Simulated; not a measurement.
## Band extrema and thermoelectric coefficients of BAs

How do electrons and holes move in BAs? Find the band edges, their curvature and the transport coefficients against doping.

Calculated with an electronic-structure code; DFT LDA, scalar-relativistic, plane waves, PAW.

**What experiment says.**

For BAs, zinc blende (CVT-grown opaque bulk crystals, 300 K), “Optical properties of cubic boron arsenide” (2019, arxiv:1911.04914) gives, by spectroscopic ellipsometry: band gap (direct gap from square of absorption coefficient, average of two …) about 4.12 eV [Extrapolated from square of absorption coefficient from ellipsometry; average of two …].

## 1. The structure

It takes space group F-43m (No. 216, cubic). Conventional cell: a = 4.777 Å, b = 4.777 Å, c = 4.777 Å, α = 90.00°, β = 90.00°, γ = 90.00°. Nearest to B lie 4 As at 2.07 Å. As has 4 B at 2.07 Å nearest. Farther neighbours are not listed.

## 2. A first look on a coarse mesh

A cheap first run: it tells metal from semiconductor and sets the mesh and the occupations of what follows.

input.yaml reads:

```yaml
crystal:
  lattice:
    - [0.0, 2.3885, 2.3885]
    - [2.3885, 0.0, 2.3885]
    - [2.3885, 2.3885, 0.0]
  atoms:
    - { symbol: B, position: [0.0, 0.0, 0.0] }
    - { symbol: As, position: [0.75, 0.75, 0.75] }
kpoints:
  mp_grid: { grid: [6, 6, 6] }
hamiltonian:
  xc: lda
scf:
  occupations: { method: gaussian, width: 0.1 }
output:
  forces: true
  stress: true
  eigenvalues: true
```

On the command line:

```sh
$ dft run input.yaml --threads 16 --pin off --max-ram 61440MiB --backend cuda --events-out ev --progress --plain --runs-dir out
```

Numbers of over 12 decimals in the logs are rounded to 6 here.

The program printed:

```text
Engine: dft, aarch64-unknown-linux-gnu
Pseudopotentials: kind: paw
Pseudopotential: B, paw, valence charge 3, recommended cutoff 420 eV (normal), B.paw
Pseudopotential: As, paw, valence charge 15, recommended cutoff 420 eV (normal), As.paw
Functional definition: SPW92
  exchange = slater_x
  correlation = pw_c
device memory: the entry about to start is reckoned to put 0.6 GiB on a device that reports 182.5 GiB free
GPU FFT provider: cuFFT
GPU libraries: cuBLAS 13.8.1, cuFFT 12.4.0, cuSOLVER 12.3.2
GPU matrix products: emulated (plane waves: as basis.precision tells), large ones in fixed point in workspaces of 1.00 GiB
Crystal: 2 atoms, lattice volume = 27.252 Å³
Basis set: ecut = 420 eV, 531 PW (Γ)
Bands: 13, of which v1, the nominal top of the filled ones, is band 9 counted from 1 (8 counted from 0)
Symmetry: 24 space group operations
Space group: F-43m (ITA 216), of the structure as read, at distance tolerance 3.0e-5 Å
k-points: 16 of 216 (time reversal used)
Non-local potential: B, projectors of the file, l = 0: 2, l = 1: 2, l = 2: 1
Non-local potential: As, projectors of the file, l = 0: 2, l = 1: 2, l = 2: 3, l = 3: 1
PAW form: soft (Blöchl's): semilocal exchange-correlation on the pseudo side does not see the compensation charge
PAW frozen core: B, regenerated for the run's functional, and the local potential with it (the file was generated under x = pbe(κ = 0.804, μ = 0.219515), c = pbe(β = 0.066725))
PAW frozen core: As, regenerated for the run's functional, and the local potential with it (the file was generated under x = pbe(κ = 0.804, μ = 0.219515), c = pbe(β = 0.066725))
PAW one-centre angular grid: B, 110 points (default); XC on 64 Gauss nodes
PAW one-centre angular grid: As, 590 points (default); XC on 64 Gauss nodes
Initial density: superposition of atomic densities (neutral atoms: chi_scale 0, normalization atom), corrected by the library's trained network
Initial wavefunctions: pseudopotential atomic-orbital guess
GPU buffer pool allocated for 13824 grid points (all kernels)
GPU transforms: local potential and band sums: pruned to the plane-wave sphere, on 24×24×24
Functional: x = slater, c = lda
SCF iter   1: F=—  HF=-4923.504882 eV  |F-HF|=—  |Δ(HF+E_count)|=         —  Δρ=6.97e-3  dr2=1.32e-2  ethr=1.77e-3  ⟨swp⟩=5.0  Hψ=1139  notcnv=0
preconditioner: auto → none  [insulator: Δε(μ)=1.226 eV  Ē_g=12.353 eV  σ=0.100 eV  W_gap=1.00  n_scr=8 (ndim 8)  ℏωp=20.1 eV  f_vac=0.001  D(μ)=0.00/eV (n_scr^D=0)  ε∞_Penn≈3.7]
SCF iter   2: F=—  HF=-4923.500614 eV  |F-HF|=—  |Δ(HF+E_count)|=   4.27e-3  Δρ=2.09e-3  dr2=6.63e-4  ethr=7.33e-5  ⟨swp⟩=1.6  Hψ=355  notcnv=0
SCF iter   3: F=—  HF=-4923.500311 eV  |F-HF|=—  |Δ(HF+E_count)|=   3.03e-4  Δρ=1.01e-3  dr2=1.20e-4  ethr=3.68e-6  ⟨swp⟩=2.0  Hψ=350  notcnv=0
SCF iter   4: F=—  HF=-4923.500292 eV  |F-HF|=—  |Δ(HF+E_count)|=   1.97e-5  Δρ=4.00e-4  dr2=1.74e-5  ethr=6.69e-7  ⟨swp⟩=1.0  Hψ=208  notcnv=0
SCF iter   5: F=—  HF=-4923.500317 eV  |F-HF|=—  |Δ(HF+E_count)|=   2.56e-5  Δρ=8.14e-5  dr2=7.33e-7  ethr=9.69e-8  ⟨swp⟩=2.2  Hψ=335  notcnv=0
SCF iter   6: F=-4923.500317 eV  HF=-4923.500317 eV  |F-HF|=6.15e-10  |Δ(HF+E_count)|=   9.10e-8  Δρ=8.04e-6  dr2=6.41e-9  ethr=5.56e-10  ⟨swp⟩=5.0  Hψ=914  notcnv=0
SCF 1 converged in 6 iterations: F = -4923.500317 eV  dr2 = 6.41e-9
  greatest PAW one-centre occupation: 0.999 electrons in one spin orbital (limit 2), on the As atom at site 1 (counted from 0), in its partial waves of l = 2
SCF converged after 6 iterations
Free energy (F): -4923.500317 eV
Harris-Foulkes:  -4923.500317 eV  (|F-HF|=6.15e-10)
Internal energy: -4923.500317 eV  (E = F + TS)
E sigma→0 (E₀):  -4923.500317 eV
Fermi energy:    11.457810 eV
--- Per-component energies (eV) ---
  E_band       = -216.122202
  E_kinetic    = 152.713959
  E_local      = -1703.193533  (includes V_loc(G=0)·N_el)
  E_nonlocal   = -652.022114
  E_hartree    = 941.560745
  E_xc         = -111.066791
  E_vxc        = -117.903511  (∫ρ·V_xc dr)
  E_paw        = -1827.838658  (= ΣΔE_a)
  E_vpaw       = 221.162206  (= ΣTr[D̂ρ^β])
  E_aug_tail   = 0.000008  (compensation charges beyond the density's cutoff)
  E_ewald      = -1725.774997
  E_core_change = 2.121064  (= ΣΔE_core)
  E_smearing   = -0.000000  (= −TS)
  E_closure    = -0.000000  (closes the sum)
  Σ components = -4923.500317   (vs F -4923.500317, Δ=0.00e0)
--- Forces (eV/Å), atoms counted from 1 ---
  atom   1  B     -0.00000000     0.00000000    -0.00000000
  atom   2  As    -0.00000000     0.00000000     0.00000000
  max |Σ_I F_I| component: 5.94e-16 eV/Å
--- Stress (GPa, compression-positive) ---
       -3.895498      -0.000000      -0.000000
        0.000000      -3.895498       0.000000
       -0.000000       0.000000      -3.895498
  P = ⅓ Tr σ = -3.8955 GPa (-38.955 kbar)
--- Band table (eV; the first three rows and the last of 16) ---
  k-point 0: bands = [... 5 lower, -4.5470, 10.8467, 10.8467, 10.8467, 14.0971, 14.0971, 14.0971, 15.4934]
  k-point 1: bands = [... 5 lower, -4.0959, 7.8988, 10.1668, 10.1668, 14.1066, 14.9811, 14.9811, 17.4417]
  k-point 2: bands = [... 5 lower, -2.8369, 4.1309, 9.3357, 9.3357, 13.6827, 15.6504, 15.6504, 19.4008]
  k-point 15: bands = [... 5 lower, -0.3135, 2.7696, 5.6916, 5.8847, 14.6012, 14.7455, 19.4649, 19.6312]
```

It took 1.7 s on 1 × NVIDIA GB200 with 16 threads of Arm Neoverse V2, shared host; peak memory 1 GiB; 1.8 s of CPU time.

A gap read on the k-mesh alone can miss the band edges.

Numbers from this step:

- free energy: -4923.5003 eV
- pressure: -3.895 GPa
- energy per atom: -2461.7502 eV
- volume per atom: 13.63 Å³
- VBM k: 0, 0, 0
- CBM k: 0, 0.3333, 0.3333
- gap on the ground-state mesh: 1.228 eV
- direct gap on the ground-state mesh: 3.250 eV

The cell starts stretched (-3.9 GPa), and the mesh shows a gap of 1.23 eV.

## 3. Relaxing the structure

Gaps and masses hang on the geometry, which is therefore relaxed at this level first.

input.yaml, the sections that differ from step 2:

```yaml
kpoints:
  mp_grid: { grid: [10, 10, 10] }
scf:
  occupations: { method: gaussian, width: 0.02 }
relax:
  adjacent_minimum: "off"
  f_tol: 0.005
  max_steps: 80
  cell: { stress_tol: 0.05 }
# crystal, hamiltonian, output: as in step 2
```

The program printed:

```text
[...]
Crystal: 2 atoms, lattice volume = 27.252 Å³
Basis set: ecut = 420 eV, 531 PW (Γ)
Bands: 13, of which v1, the nominal top of the filled ones, is band 9 counted from 1 (8 counted from 0)
Symmetry: 24 space group operations
[...]
k-points: 47 of 1000 (time reversal used)
[...]
SCF iter   1: F=—  HF=-4923.523762 eV  |F-HF|=—  |Δ(HF+E_count)|=         —  Δρ=7.09e-3  dr2=1.37e-2  ethr=1.77e-3  ⟨swp⟩=5.8  Hψ=3358  notcnv=0
[...]
SCF iter   2: F=—  HF=-4923.519470 eV  |F-HF|=—  |Δ(HF+E_count)|=   4.29e-3  Δρ=2.11e-3  dr2=6.72e-4  ethr=7.62e-5  ⟨swp⟩=2.0  Hψ=1200  notcnv=0
[...]
SCF iter   6: F=-4923.519197 eV  HF=-4923.519197 eV  |F-HF|=2.44e-10  |Δ(HF+E_count)|=   5.02e-8  Δρ=6.42e-6  dr2=4.01e-9  ethr=5.56e-10  ⟨swp⟩=4.9  Hψ=2476  notcnv=0
SCF 1 converged in 6 iterations: F = -4923.519197 eV  dr2 = 4.01e-9
[...]
relax step   1: F+E_penalty+E_count = -4923.51919678 eV  Δ(F+E_penalty+E_count) = +0.000e0 eV  max|allowed force component| = 2.777e-16 eV/Å  Δτ_max = 0.0000 Å  P = -3.928 GPa  Ω = 27.252 Å³  (6 SCF iters, dr2 threshold 1.00e-7 eV, accepted)
[...]
Crystal: 2 atoms, lattice volume = 26.695 Å³
[...]
iter 1 solved again at ethr=2.28e-5 eV; its pass at ethr=3.10e-3 eV (dr2=4.11e-3 eV) is discarded
[...]
SCF iter   2: F=—  HF=-4923.528439 eV  |F-HF|=—  |Δ(HF+E_count)|=   1.35e-3  Δρ=7.71e-4  dr2=1.91e-4  ethr=2.27e-5  ⟨swp⟩=2.0  Hψ=949  notcnv=0
[...]
SCF iter   5: F=-4923.528406 eV  HF=-4923.528406 eV  |F-HF|=4.04e-9  |Δ(HF+E_count)|=   7.55e-7  Δρ=2.19e-5  dr2=9.93e-8  ethr=1.11e-9  ⟨swp⟩=2.7  Hψ=2366  notcnv=0
SCF 2 converged in 5 iterations: F = -4923.528406 eV  dr2 = 9.93e-8
relax step   2: F+E_penalty+E_count = -4923.52840557 eV  Δ(F+E_penalty+E_count) = -9.209e-3 eV  max|allowed force component| = 6.939e-17 eV/Å  Δτ_max = 0.0000 Å  P = -1.089 GPa  Ω = 26.695 Å³  energy of the carried Pulay correction = +3.951e-4 eV  (5 SCF iters, dr2 threshold 2.00e-7 eV, accepted)
[...]
Crystal: 2 atoms, lattice volume = 26.487 Å³
[...]
SCF iter   5: F=-4923.529234 eV  HF=-4923.529234 eV  |F-HF|=2.45e-9  |Δ(HF+E_count)|=   1.39e-7  Δρ=9.69e-6  dr2=2.12e-8  ethr=1.11e-9  ⟨swp⟩=4.1  Hψ=2119  notcnv=0
SCF 3 converged in 5 iterations: F = -4923.529234 eV  dr2 = 2.12e-8
relax step   3: F+E_penalty+E_count = -4923.52923357 eV  Δ(F+E_penalty+E_count) = -8.280e-4 eV  max|allowed force component| = 1.214e-16 eV/Å  Δτ_max = 0.0000 Å  P = +0.049 GPa  Ω = 26.487 Å³  energy of the carried Pulay correction = +5.446e-4 eV  (5 SCF iters, dr2 threshold 2.00e-7 eV, accepted)
[...]
SCF iter   1: F=—  HF=-4923.528686 eV  |F-HF|=—  |Δ(HF+E_count)|=         —  Δρ=5.10e-5  dr2=1.06e-7  ethr=3.29e-8  ⟨swp⟩=3.0  Hψ=4999  notcnv=0
[...]
SCF iter   2: F=—  HF=-4923.528728 eV  |F-HF|=—  |Δ(HF+E_count)|=   4.20e-5  Δρ=2.72e-5  dr2=4.17e-8  ethr=5.88e-10  ⟨swp⟩=2.0  Hψ=998  notcnv=0
[...]
SCF iter   5: F=-4923.528728 eV  HF=-4923.528728 eV  |F-HF|=2.73e-12  |Δ(HF+E_count)|=  8.73e-11  Δρ=2.55e-7  dr2=4.29e-12  ethr=1.00e-12  ⟨swp⟩=4.0  Hψ=2511  notcnv=0
SCF 4 converged in 5 iterations: F = -4923.528728 eV  dr2 = 4.29e-12
relax step   4: F+E_penalty+E_count = -4923.52872816 eV  Δ(F+E_penalty+E_count) = +5.054e-4 eV  max|allowed force component| = 9.310e-17 eV/Å  Δτ_max = 0.0000 Å  P = +0.030 GPa  Ω = 26.487 Å³  stress off target by 2.97e-2 GPa  SCF on the basis re-selected at this cell (its energy is not comparable with the rows above)  (5 SCF iters)
basis re-selected at this cell: Δ(F+E_penalty+E_count) = +5.054e-4 eV, ΔP = -0.020 GPa vs the last step (what re-selecting the basis moved, of the pressure what is left beyond the Pulay correction that the steps carried, after the strain that the cell walked since its last selection, with what the two solves' SCF thresholds leave and, on support functions, any second-order correction that the steps lacked; it is no m [...]
SCF converged after 5 iterations
Free energy (F): -4923.528728 eV
[...]
Internal energy: -4923.528728 eV  (E = F + TS)
E sigma→0 (E₀):  -4923.528728 eV
Fermi energy:    11.851182 eV
[...]
--- Stress (GPa, compression-positive) ---
        0.029677      -0.000000       0.000000
        0.000000       0.029677       0.000000
        0.000000       0.000000       0.029677
  P = ⅓ Tr σ = 0.0297 GPa (0.297 kbar)
--- Band table (eV; the first three rows and the last of 47) ---
  k-point 0: bands = [... 5 lower, -4.3532, 11.2991, 11.2991, 11.2991, 14.5892, 14.5892, 14.5892, 16.3118]
  k-point 1: bands = [... 5 lower, -4.1853, 9.8920, 10.9883, 10.9883, 14.7773, 14.9973, 14.9973, 17.1273]
  k-point 2: bands = [... 5 lower, -3.6897, 7.4886, 10.3994, 10.3994, 14.6122, 15.7279, 15.7279, 18.6500]
  k-point 46: bands = [... 5 lower, 0.0664, 3.1796, 5.7673, 6.0248, 15.8131, 16.1591, 19.2774, 19.2799]
--- Relaxed structure (3 steps of the walk, 3 accepted, 1 SCFs on fresh bases) ---
  F+E_penalty+E_count = -4923.52872816 eV   max|allowed force component| = 9.310e-17 eV/Å   (the final SCF, on the basis selected at the relaxed cell)
  cell:  # Å, volume = 26.4871 Å³
    - [0, 2.365927, 2.365927]
    - [2.365927, 0, 2.365927]
    - [2.365927, 2.365927, 0]
  atoms:
    - { symbol: B, position: [0, 0, 0] }
    - { symbol: As, position: [0.75, 0.75, 0.75] }
```

Run time: 2.2 s. Hardware: 1 × NVIDIA GB200 with 16 threads; peak memory 1.1 GiB.

Step by step:

```csv
step,energy less that of the first step (eV),largest force component (eV/Å),pressure (GPa),volume (Å³)
1,0.0000,0.0000,-3.93,27.25
2,-0.0092,0.0000,-1.09,26.69
3,-0.0100,0.0000,0.05,26.49
4*,-0.0095,0.0000,0.03,26.49
```

Relaxation steps marked * repeat the geometry before them on a plane-wave basis chosen anew for their cell, so energy and pressure can jump there.

The run keeps the 24 symmetry operations that it works with, so distortions that break them were not tested.

```csv
"conventional cell, symmetrised",before,after,change
a (Å),4.777,4.732,-0.9 %
b (Å),4.777,4.732,-0.9 %
c (Å),4.777,4.732,-0.9 %
volume (Å³/atom),13.63,13.24,-2.8 %
```

The relaxed structure:

```xyz
2
Lattice="0.0000 2.3659 2.3659 2.3659 0.0000 2.3659 2.3659 2.3659 0.0000" Properties=species:S:1:pos:R:3 pbc="T T T"
B     0.0000    0.0000    0.0000
As    3.5489    3.5489    3.5489
```

Numbers from this step:

- free energy: -4923.5287 eV
- pressure: 0.02968 GPa
- energy per atom: -2461.7644 eV
- volume per atom: 13.24 Å³
- CBM k: 0, 0.4, 0.4
- gap on the ground-state mesh: 1.104 eV
- direct gap on the ground-state mesh: 3.290 eV

The relaxation ends with a pressure of 0.03 GPa.

## 4. Tighter thresholds

The runs that follow take small differences, which need a base closer to rest than an ordinary relaxation gives.

input.yaml, the sections that differ from step 3:

```yaml
crystal:
  lattice:
    - [0.0, 2.3659269888, 2.3659269888]
    - [2.3659269888, 0.0, 2.3659269888]
    - [2.3659269888, 2.3659269888, 0.0]
  atoms:
    - { symbol: B, position: [0.0, 0.0, 0.0] }
    - { symbol: As, position: [0.75, 0.75, 0.75] }
scf:
  occupations: { method: fixed }
relax:
  adjacent_minimum: "off"
  f_tol: 0.001
  max_steps: 60
  cell: { stress_tol: 0.01 }
# kpoints, hamiltonian, output: as in step 3
```

The program printed:

```text
[...]
GPU FFT provider: cuFFT
GPU libraries: cuBLAS 13.8.1, cuFFT 12.4.0, cuSOLVER 12.3.2
[...]
Crystal: 2 atoms, lattice volume = 26.487 Å³
Basis set: ecut = 420 eV, 531 PW (Γ)
Bands: 13, of which v1, the nominal top of the filled ones, is band 9 counted from 1 (8 counted from 0)
Symmetry: 24 space group operations
[...]
k-point 46: bands = [... 5 lower, 0.0645, 3.1779, 5.7658, 6.0233, 15.8106, 16.1564, 19.2742, 19.2768]
--- Relaxed structure (2 steps of the walk, 2 accepted, 1 SCFs on fresh bases) ---
[...]
cell:  # Å, volume = 26.4909 Å³
    - [0, 2.366040, 2.366040]
    - [2.366040, 0, 2.366040]
    - [2.366040, 2.366040, 0]
  atoms:
    - { symbol: B, position: [0, 0, 0] }
    - { symbol: As, position: [0.750000, 0.750000, 0.750000] }
[key lines of the parts left out:]
SCF converged after 4 iterations
Free energy (F): -4923.528726 eV
Fermi energy:    11.296730 eV
P = ⅓ Tr σ = 0.0086 GPa (0.086 kbar)
```

It took 3.3 s on 1 × NVIDIA GB200 with 16 threads; peak memory 1.1 GiB.

Little changed from the start: no atom moved by 0.005 Å and no cell edge by 0.1 %.

Numbers from this step:

| Item | Value |
| --- | --- |
| pressure | 0.008635 GPa |
| volume per atom | 13.25 Å³ |
| gap on the ground-state mesh | 1.105 eV |

## 5. Bands over the whole zone

A mesh of 18×18×18 points at fixed density shows where the extrema lie and feeds the interpolation.

input.yaml reads:

```yaml
crystal:
  lattice:
    - [0.0, 2.3660399277, 2.3660399277]
    - [2.3660399277, 0.0, 2.3660399277]
    - [2.3660399277, 2.3660399277, 0.0]
  atoms:
    - { symbol: B, position: [0.0, 0.0, 0.0] }
    - { symbol: As, position: [0.75, 0.75, 0.75] }
kpoints:
  mp_grid: { grid: [10, 10, 10] }
  band_path:
    path:
      - [[0.0, 0.0, 0.0], [0.5, 0.0, 0.5], [0.5, 0.25, 0.75], [0.375, 0.375, 0.75], [0.0, 0.0, 0.0], [0.5, 0.5, 0.5], [0.625, 0.25, 0.625], [0.5, 0.25, 0.75], [0.5, 0.5, 0.5], [0.375, 0.375, 0.75]]
      - [[0.625, 0.25, 0.625], [0.5, 0.0, 0.5]]
    npoints: 8
hamiltonian:
  xc: lda
scf:
  occupations: { method: gaussian, width: 0.01 }
  n_extra_bands: 8
output:
  eigenvalues: true
  boltztrap: { nscf_kmesh: [18, 18, 18] }
checkpoint:
  read: start.run
  write: ck
  compress: false
  write_wavefunctions: false
  write_every: 100000
```

The program printed:

```text
[...]
GPU FFT provider: cuFFT
GPU libraries: cuBLAS 13.8.1, cuFFT 12.4.0, cuSOLVER 12.3.2
[...]
Crystal: 2 atoms, lattice volume = 26.491 Å³
Basis set: ecut = 420 eV, 531 PW (Γ)
Bands: 17, of which v1, the nominal top of the filled ones, is band 9 counted from 1 (8 counted from 0)
Symmetry: 24 space group operations
[...]
k-points: 47 of 1000 (time reversal used)
[...]
GPU buffer pool allocated for 13824 grid points (all kernels)
[...]
SCF iter   2: F=-4923.528726 eV  HF=-4923.528726 eV  |F-HF|=9.09e-13  |Δ(HF+E_count)|=   6.84e-9  Δρ=7.36e-8  dr2=1.20e-12  ethr=1.00e-12  ⟨swp⟩=4.2  Hψ=3167  notcnv=0
SCF 1 converged in 2 iterations: F = -4923.528726 eV  dr2 = 1.20e-12
[...]
NSCF: frozen V_eff on 82 k-points, pencils in batches of 32, up to order 76
[...]
SCF converged after 2 iterations
Free energy (F): -4923.528726 eV
[...]
Internal energy: -4923.528726 eV  (E = F + TS)
E sigma→0 (E₀):  -4923.528726 eV
Fermi energy:    11.849007 eV
[...]
--- Band table (eV; the first three rows and the last of 47) ---
  k-point 0: bands = [... 5 lower, -4.3542, 11.2967, 11.2967, 11.2967, 14.5866, 14.5866, 14.5866, 16.3076, ... 4 higher]
  k-point 1: bands = [... 5 lower, -4.1863, 9.8897, 10.9860, 10.9860, 14.7745, 14.9947, 14.9947, 17.1234, ... 4 higher]
  k-point 2: bands = [... 5 lower, -3.6908, 7.4866, 10.3972, 10.3972, 14.6092, 15.7252, 15.7252, 18.6465, ... 4 higher]
  k-point 46: bands = [... 5 lower, 0.0645, 3.1779, 5.7658, 6.0233, 15.8106, 16.1564, 19.2742, 19.2768, ... 4 higher]
```

The job ended after 1.7 s (1 × NVIDIA GB200 with 16 threads; peak memory 1 GiB; 2.6 s of CPU time).

Electronic bands along the path, in eV, zero at the Fermi level of the run; v1 is the highest filled band, c1 the lowest empty one:

```csv
point,v3,v2,v1,c1,c2,c3,c4
Γ,-0.55,-0.55,-0.55,2.74,2.74,2.74,4.46
halfway,-4.63,-3.33,-3.33,1.05,3.98,6.94,6.94
X,-9.12,-4.74,-4.74,0.76,0.85,10.98,10.98
halfway,-8.90,-5.51,-5.40,2.32,2.38,9.29,9.54
W,-8.60,-6.22,-5.92,4.66,5.46,6.22,6.68
halfway,-8.66,-6.55,-4.99,2.78,5.09,7.57,8.09
K,-8.72,-6.70,-4.13,1.43,5.00,8.79,9.35
halfway,-5.73,-4.44,-1.71,3.50,4.39,5.30,6.51
Γ,-0.55,-0.55,-0.55,2.74,2.74,2.74,4.46
halfway,-5.56,-1.73,-1.73,2.63,4.14,4.14,7.46
L,-9.50,-2.42,-2.42,2.29,4.25,4.25,8.23
halfway,-9.08,-4.87,-3.19,2.48,5.43,5.98,8.39
U,-8.72,-6.70,-4.13,1.43,5.00,8.79,9.35
halfway,-8.66,-6.55,-4.99,2.78,5.09,7.57,8.09
W,-8.60,-6.22,-5.92,4.66,5.46,6.22,6.68
halfway,-8.96,-5.20,-3.71,3.42,4.26,7.00,8.59
L,-9.50,-2.42,-2.42,2.29,4.25,4.25,8.23
halfway,-9.08,-4.87,-3.19,2.48,5.43,5.98,8.39
K,-8.72,-6.70,-4.13,1.43,5.00,8.79,9.35
jump to U,-8.72,-6.70,-4.13,1.43,5.00,8.79,9.35
halfway,-9.01,-5.61,-4.58,0.96,2.20,10.29,10.40
X,-9.12,-4.74,-4.74,0.76,0.85,10.98,10.98
```

The electronic bands as a text plot (rows in eV, shown from -8.6 to 4.5 only):

```
    4.2 |+ + +       +       +    +   ++++++     + + +++++
    3.6 |                    ++++    +              ++        +
    3.1 | +   +     +       +   ++ ++                 +
    2.6 |++            +   +      +  ++++++++          + +++
    2.0 |  +   +        + +                  +  +       +   +  +
    1.5 |   +   +  +     +                    ++             +
    0.9 |    ++  ++                                           +++
    0.4 |      ++
   -0.1 |
   -0.7 |**                     ****
   -1.2 | *                   ** * ***
   -1.8 |  *                 *        **
   -2.3 |   *               *   *   *   ***            ***
   -2.9 |                  *    *         **           * **
   -3.4 |   **            *   **           ***        *    *
   -3.9 |     *          *           *        **     *    * **
   -4.5 |    * ***      *    ***                *   * *       ***
   -5.0 |         **   *                    *        *     *    *
   -5.6 |           * *     **        *      *   * *           *
   -6.1 |     *      **    *                     ** *       * *
   -6.7 |              **** *                 ***  *         *
   -7.2 |      *                       *
   -7.7 |                  *
   -8.3 |                 *             *
         Γ       X    W  K        Γ      L     U  W     L   K|U X
```

On this path the gap is indirect, 1.12 eV, with the valence top at Γ and the conduction bottom between Γ and X. The least direct gap is 3.29 eV.

(Continued in part 2 of 2.)

[Launcher and loader lines and one remark on files are left out of these logs.]

[Logs are printed without paths, hosts, clocks, repeated set-up lines and the standing remarks that a program may print on its own settings, such as how far it seeks lower states.]

[Hosts, paths, dates, database ids (printed as entryN), source tags and the programs' standing remarks are cut or masked in the printed files.]
